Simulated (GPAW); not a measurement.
# A GW chain in GPAW: CaS (Oldhamite)

How does a plane-wave GW calculation on CaS (Oldhamite) run from the first input to the gap?

Calculated with GPAW 26.7.0; LDA and many-body steps on it, plane waves.

Most raw output is cut from this account.

The database entry behind the starting cell differs from later determinations by our own check (0.1 to 0.3 % short, probably kX units), so it need not match the best structure at ambient conditions.

### 1. The structure

It takes space group Fm-3m (No. 225, cubic). Conventional cell: a = 5.686 Å, b = 5.686 Å, c = 5.686 Å, α = 90.00°, β = 90.00°, γ = 90.00°. Nearest to Ca lie 6 S at 2.84 Å. Nearest to S lie 6 Ca at 2.84 Å. Farther neighbours and most contacts between anions are not listed.

The cell and positions come from the Crystallography Open Database and are kept as given unless a step says otherwise.

### 2. Ground state

This step: GPAW 26.7.0; DFT, LDA, plane waves, PAW.

The ground-state density comes first.

File run.py:

```python
import json
import numpy as np
from gpaw.mpi import world
from ase import Atoms
from gpaw import GPAW, PW, FermiDirac

atoms = Atoms(['Ca', 'S'],
    cell=[[0.0000000000, 2.8430000000, 2.8430000000],
      [2.8430000000, 0.0000000000, 2.8430000000],
      [2.8430000000, 2.8430000000, 0.0000000000]],
    scaled_positions=[[0.0000000000, 0.0000000000, 0.0000000000],
      [0.5000000000, 0.5000000000, 0.5000000000]],
    pbc=(True, True, True))
calc = GPAW(mode=PW(450),
    xc='LDA',
    kpts={'size': (8, 8, 8), 'gamma': True},
    occupations=FermiDirac(0.001),
    nbands=-7,
    convergence={'density': 1e-6, 'bands': -3},
    maxiter=100,
    txt='gs.txt')
atoms.calc = calc
res = {'energy': atoms.get_potential_energy()}
kpts = calc.get_ibz_k_points()
res['kpts'] = kpts
res['eigenvalues'] = [calc.get_eigenvalues(kpt=k) for k in range(len(kpts))]
res['n_electrons'] = calc.get_number_of_electrons()
calc.write('gs.gpw')

if world.rank == 0:
    with open('result.json', 'w') as f:
        json.dump(res, f, default=lambda x: x.tolist())
```

Command:

```
$ mpirun -n 4 gpaw python run.py
```

Run time: 4.7 s. Hardware: 4 MPI ranks of Arm Neoverse V1, shared host; peak memory 0.58 GiB.

This step gave:

* total energy: -11.49 eV
* gap: 2.164 eV
* k of the valence top: 0, 0, 0
* k of the conduction bottom: 0.5, 0.5, 0
* least direct gap: 2.991 eV

The gap is indirect, with the least direct gap 0.83 eV higher.

### 3. Bands along the symmetry lines

Levels along a band path, at the cheap level, show where the edges lie and whether the meshes to come will hold them.

File run.py:

```python
import json
import numpy as np
from gpaw.mpi import world
from gpaw import GPAW

path = [[0.000000, 0.000000, 0.000000],
    [0.062500, 0.000000, 0.062500],
    [0.125000, 0.000000, 0.125000],
    [0.187500, 0.000000, 0.187500],
    [0.250000, 0.000000, 0.250000],
    [0.312500, 0.000000, 0.312500],
    [0.375000, 0.000000, 0.375000],
    [0.437500, 0.000000, 0.437500],
    [0.500000, 0.000000, 0.500000],
    [0.515625, 0.031250, 0.515625],
    [0.531250, 0.062500, 0.531250],
    [0.546875, 0.093750, 0.546875],
    [0.562500, 0.125000, 0.562500],
    [0.578125, 0.156250, 0.578125],
    [0.593750, 0.187500, 0.593750],
    [0.609375, 0.218750, 0.609375],
    [0.625000, 0.250000, 0.625000],
    [0.375000, 0.375000, 0.750000],
    [0.328125, 0.328125, 0.656250],
    [0.281250, 0.281250, 0.562500],
    [0.234375, 0.234375, 0.468750],
    [0.187500, 0.187500, 0.375000],
    [0.140625, 0.140625, 0.281250],
    [0.093750, 0.093750, 0.187500],
    [0.046875, 0.046875, 0.093750],
    [0.000000, 0.000000, 0.000000],
    [0.062500, 0.062500, 0.062500],
    [0.125000, 0.125000, 0.125000],
    [0.187500, 0.187500, 0.187500],
    [0.250000, 0.250000, 0.250000],
    [0.312500, 0.312500, 0.312500],
    [0.375000, 0.375000, 0.375000],
    [0.437500, 0.437500, 0.437500],
    [0.500000, 0.500000, 0.500000],
    [0.500000, 0.468750, 0.531250],
    [0.500000, 0.437500, 0.562500],
    [0.500000, 0.406250, 0.593750],
    [0.500000, 0.375000, 0.625000],
    [0.500000, 0.343750, 0.656250],
    [0.500000, 0.312500, 0.687500],
    [0.500000, 0.281250, 0.718750],
    [0.500000, 0.250000, 0.750000],
    [0.500000, 0.218750, 0.718750],
    [0.500000, 0.187500, 0.687500],
    [0.500000, 0.156250, 0.656250],
    [0.500000, 0.125000, 0.625000],
    [0.500000, 0.093750, 0.593750],
    [0.500000, 0.062500, 0.562500],
    [0.500000, 0.031250, 0.531250],
    [0.500000, 0.000000, 0.500000]]
calc = GPAW('gs.gpw').fixed_density(kpts=path,
    symmetry='off',
    nbands=18,
    convergence={'bands': 14},
    txt='bands.txt')
res = {}
kpts = calc.get_ibz_k_points()
res['kpts'] = kpts
res['eigenvalues'] = [calc.get_eigenvalues(kpt=k) for k in range(len(kpts))]
res['n_electrons'] = calc.get_number_of_electrons()

if world.rank == 0:
    with open('result.json', 'w') as f:
        json.dump(res, f, default=lambda x: x.tolist())
```

Command:

```
$ mpirun -n 4 gpaw python run.py
```

It took 5.2 s on 4 MPI ranks; peak memory 0.61 GiB.

Numbers from this step:

| Item | Value |
| --- | --- |
| gap | 2.164 eV |
| k of the valence top | 0, 0, 0 |
| k of the conduction bottom | 0.5, 0, 0.5 |
| least direct gap | 2.991 eV |

The gap is 2.164 eV, as in the run before at this level.

Electronic bands along the path, in eV, zero at the top of the highest filled band; v1 is the highest filled band, c1 the lowest empty one:

| point | v4 | v3 | v2 | v1 | c1 | c2 | c3 | c4 |
| --- | --- | --- | --- | --- | --- | --- | --- | --- |
| Γ | -11.32 | 0.00 | 0.00 | 0.00 | 3.90 | 3.98 | 3.98 | 3.98 |
| halfway | -10.89 | -2.02 | -0.55 | -0.55 | 2.92 | 4.98 | 5.00 | 5.71 |
| X | -10.67 | -2.33 | -0.83 | -0.83 | 2.16 | 5.45 | 5.78 | 6.60 |
| halfway | -10.63 | -2.27 | -1.22 | -0.90 | 2.58 | 5.72 | 6.15 | 6.48 |
| U | -10.56 | -2.09 | -1.93 | -1.04 | 3.50 | 6.12 | 6.24 | 6.24 |
| jump to K | -10.56 | -2.09 | -1.93 | -1.04 | 3.50 | 6.12 | 6.24 | 6.24 |
| halfway | -10.80 | -2.17 | -0.92 | -0.91 | 4.46 | 4.76 | 5.06 | 5.64 |
| Γ | -11.32 | 0.00 | 0.00 | 0.00 | 3.90 | 3.98 | 3.98 | 3.98 |
| halfway | -10.92 | -1.89 | -0.69 | -0.69 | 4.08 | 4.78 | 4.78 | 6.03 |
| L | -10.47 | -3.19 | -1.18 | -1.18 | 5.01 | 5.88 | 6.00 | 6.00 |
| halfway | -10.51 | -2.71 | -1.54 | -1.19 | 4.80 | 5.12 | 6.25 | 6.58 |
| W | -10.55 | -1.83 | -1.83 | -1.59 | 4.65 | 4.65 | 5.81 | 6.27 |
| halfway | -10.61 | -2.21 | -1.24 | -1.24 | 2.98 | 5.65 | 6.13 | 6.41 |
| X | -10.67 | -2.33 | -0.83 | -0.83 | 2.16 | 5.45 | 5.78 | 6.60 |

### 4. Empty states on the mesh, 4×4×4 mesh, 155 bands

The sums over transitions need many empty states on a uniform mesh; this step solves for them.

File run.py:

```python
import json
import numpy as np
from gpaw.mpi import world
from gpaw import GPAW

calc = GPAW('gs.gpw').fixed_density(kpts={'size': (4, 4, 4), 'gamma': True},
    parallel={'domain': 1, 'band': 1},
    txt='nscf.txt')
calc.diagonalize_full_hamiltonian(nbands=155)
calc.write('full.gpw', mode='all')
res = {}
kpts = calc.get_ibz_k_points()
res['kpts'] = kpts
res['eigenvalues'] = [calc.get_eigenvalues(kpt=k) for k in range(len(kpts))]
res['n_electrons'] = calc.get_number_of_electrons()

if world.rank == 0:
    with open('result.json', 'w') as f:
        json.dump(res, f, default=lambda x: x.tolist())
```

Command:

```
$ mpirun -n 4 gpaw python run.py
```

Run time: 5.8 s. Hardware: 4 MPI ranks; peak memory 0.83 GiB; 23 s of CPU time.

This step gave:

```
gap                                                           : 2.164 eV
k of the valence top                                          : 0, 0, 0
k of the conduction bottom                                    : 0.5, 0.5, 0
least direct gap                                              : 2.991 eV
k points computed                                             : 8
lowest point of the top converged band, above the valence top : 114.3931 eV
```

On this mesh the gap is 2.164 eV.

### 5. Screening and self-energy, 4×4×4 mesh, 145 bands, screening to 125 eV

Now the one-shot GW correction: screening in the RPA, then the self-energy of the levels asked for.

This step: G0W0 on LDA, plane waves, PAW.

File run.py:

```python
import json
import numpy as np
from gpaw.mpi import world
from gpaw.response.g0w0 import G0W0

gw = G0W0('full.gpw',
    filename='gw',
    kpts=[0, 5],
    bands=(6, 10),
    ecut=125,
    nbands=145,
    integrate_gamma='WS',
    ppa=True)
gw.calculate()
res = {mode: {k: v for k, v in r.items() if k != 'sigma_eskwn'}
       for mode, r in gw.all_results.items()}

if world.rank == 0:
    with open('result.json', 'w') as f:
        json.dump(res, f, default=lambda x: x.tolist())
```

Command:

```
$ mpirun -n 4 gpaw python run.py
```

The job ended after 24 s (4 MPI ranks; peak memory 1 GiB).

Numbers from this step:

```
G0W0 gap on the points computed              : 4.126 eV
least direct G0W0 gap on the computed points : 5.050 eV
Z at the valence top                         : 0.7854
Z at the conduction bottom                   : 0.8208
starting gap on the mesh                     : 2.164 eV
k of the valence top                         : 0, 0, 0
k of the conduction bottom                   : 0.5, 0.5, 0
```

The gap on the mesh goes from 2.16 eV to 4.13 eV, a correction of +1.96 eV.

Limits: finite bands, cutoff and mesh; coarse k mesh. v1 is the top filled band, c1 the lowest empty one. Levels before and after the correction, in eV, zero at the valence-band top of each column:

|  | conduction bottom | valence top |
| --- | --- | --- |
| Kohn-Sham | 2.16 | 0.00 |
| G0W0 | 4.13 | 0.00 |

|  | level | energy (eV) |
| --- | --- | --- |
| Kohn-Sham | Γ v2-v1 | 0.000 |
| Kohn-Sham | Γ c1 | 3.903 |
| Kohn-Sham | Γ c2 | 3.976 |
| Kohn-Sham | (0.5 0.5 0) v2-v1 | -0.827 |
| Kohn-Sham | (0.5 0.5 0) c1 | 2.164 |
| Kohn-Sham | (0.5 0.5 0) c2 | 5.452 |
| G0W0 | Γ v2-v1 | 0.000 |
| G0W0 | Γ c1 | 5.353 |
| G0W0 | Γ c2 | 6.487 |
| G0W0 | (0.5 0.5 0) v2-v1 | -0.923 |
| G0W0 | (0.5 0.5 0) c1 | 4.126 |
| G0W0 | (0.5 0.5 0) c2 | 8.537 |

### 6. Where the time went

Times are wall times on 4 MPI ranks of Arm Neoverse V1, shared host, good to a factor of about two.

| step | time | share | memory (GiB) |
| --- | --- | --- | --- |
| ground state | 4.7 s | 12 % | 0.58 |
| bands along the symmetry lines | 5.2 s | 13 % | 0.61 |
| empty states on the mesh | 5.8 s | 14 % | 0.83 |
| screening and self-energy | 24 s | 61 % | 1.0 |

### 7. Summary of results

| Property | Result |
| --- | --- |
| LDA gap | 2.16 eV, indirect |
| G0W0 gap on the mesh | 4.13 eV |
| GW settings | 4×4×4 mesh, 145 bands, screening to 125 eV, Godby-Needs plasmon pole |
| known limits | not at the basis limit; coarse k mesh |

In words: G0W0 moves the gap on the mesh from 2.16 eV to 4.13 eV (+1.96 eV), with Z of 0.79 and 0.82 at the edges. Only 2 of the mesh's irreducible points were corrected, so a valley elsewhere could overtake. The dearest step here is «screening and self-energy». Bands and cutoff are finite, so the gap is not at the basis limit. The miss can reach some tenths of an eV and take either sign; the mesh is an error of its own. These stock PAW sets were not made for GW. In the G0W0 run levels were corrected at 2 k points alone, so a gap called «on the mesh» is the least over those, and an edge elsewhere would be missed. The 4×4×4 mesh is coarse for this cell, which bears on the long-range parts of exchange and screening.

[Paths, hosts, dates, memory and timing lines, banners, echoed tables and standing remarks are left out of the program output.]

[Logs are printed without paths, hosts, clocks, repeated set-up lines and the standing remarks that a program may print on its own settings, such as how far it seeks lower states.]

[Runs of the session that timed out or met a known fault of the program may be left out.]

[Hosts, paths, dates, database ids (printed as entryN), source tags and the programs' standing remarks are cut or masked in the printed files.]
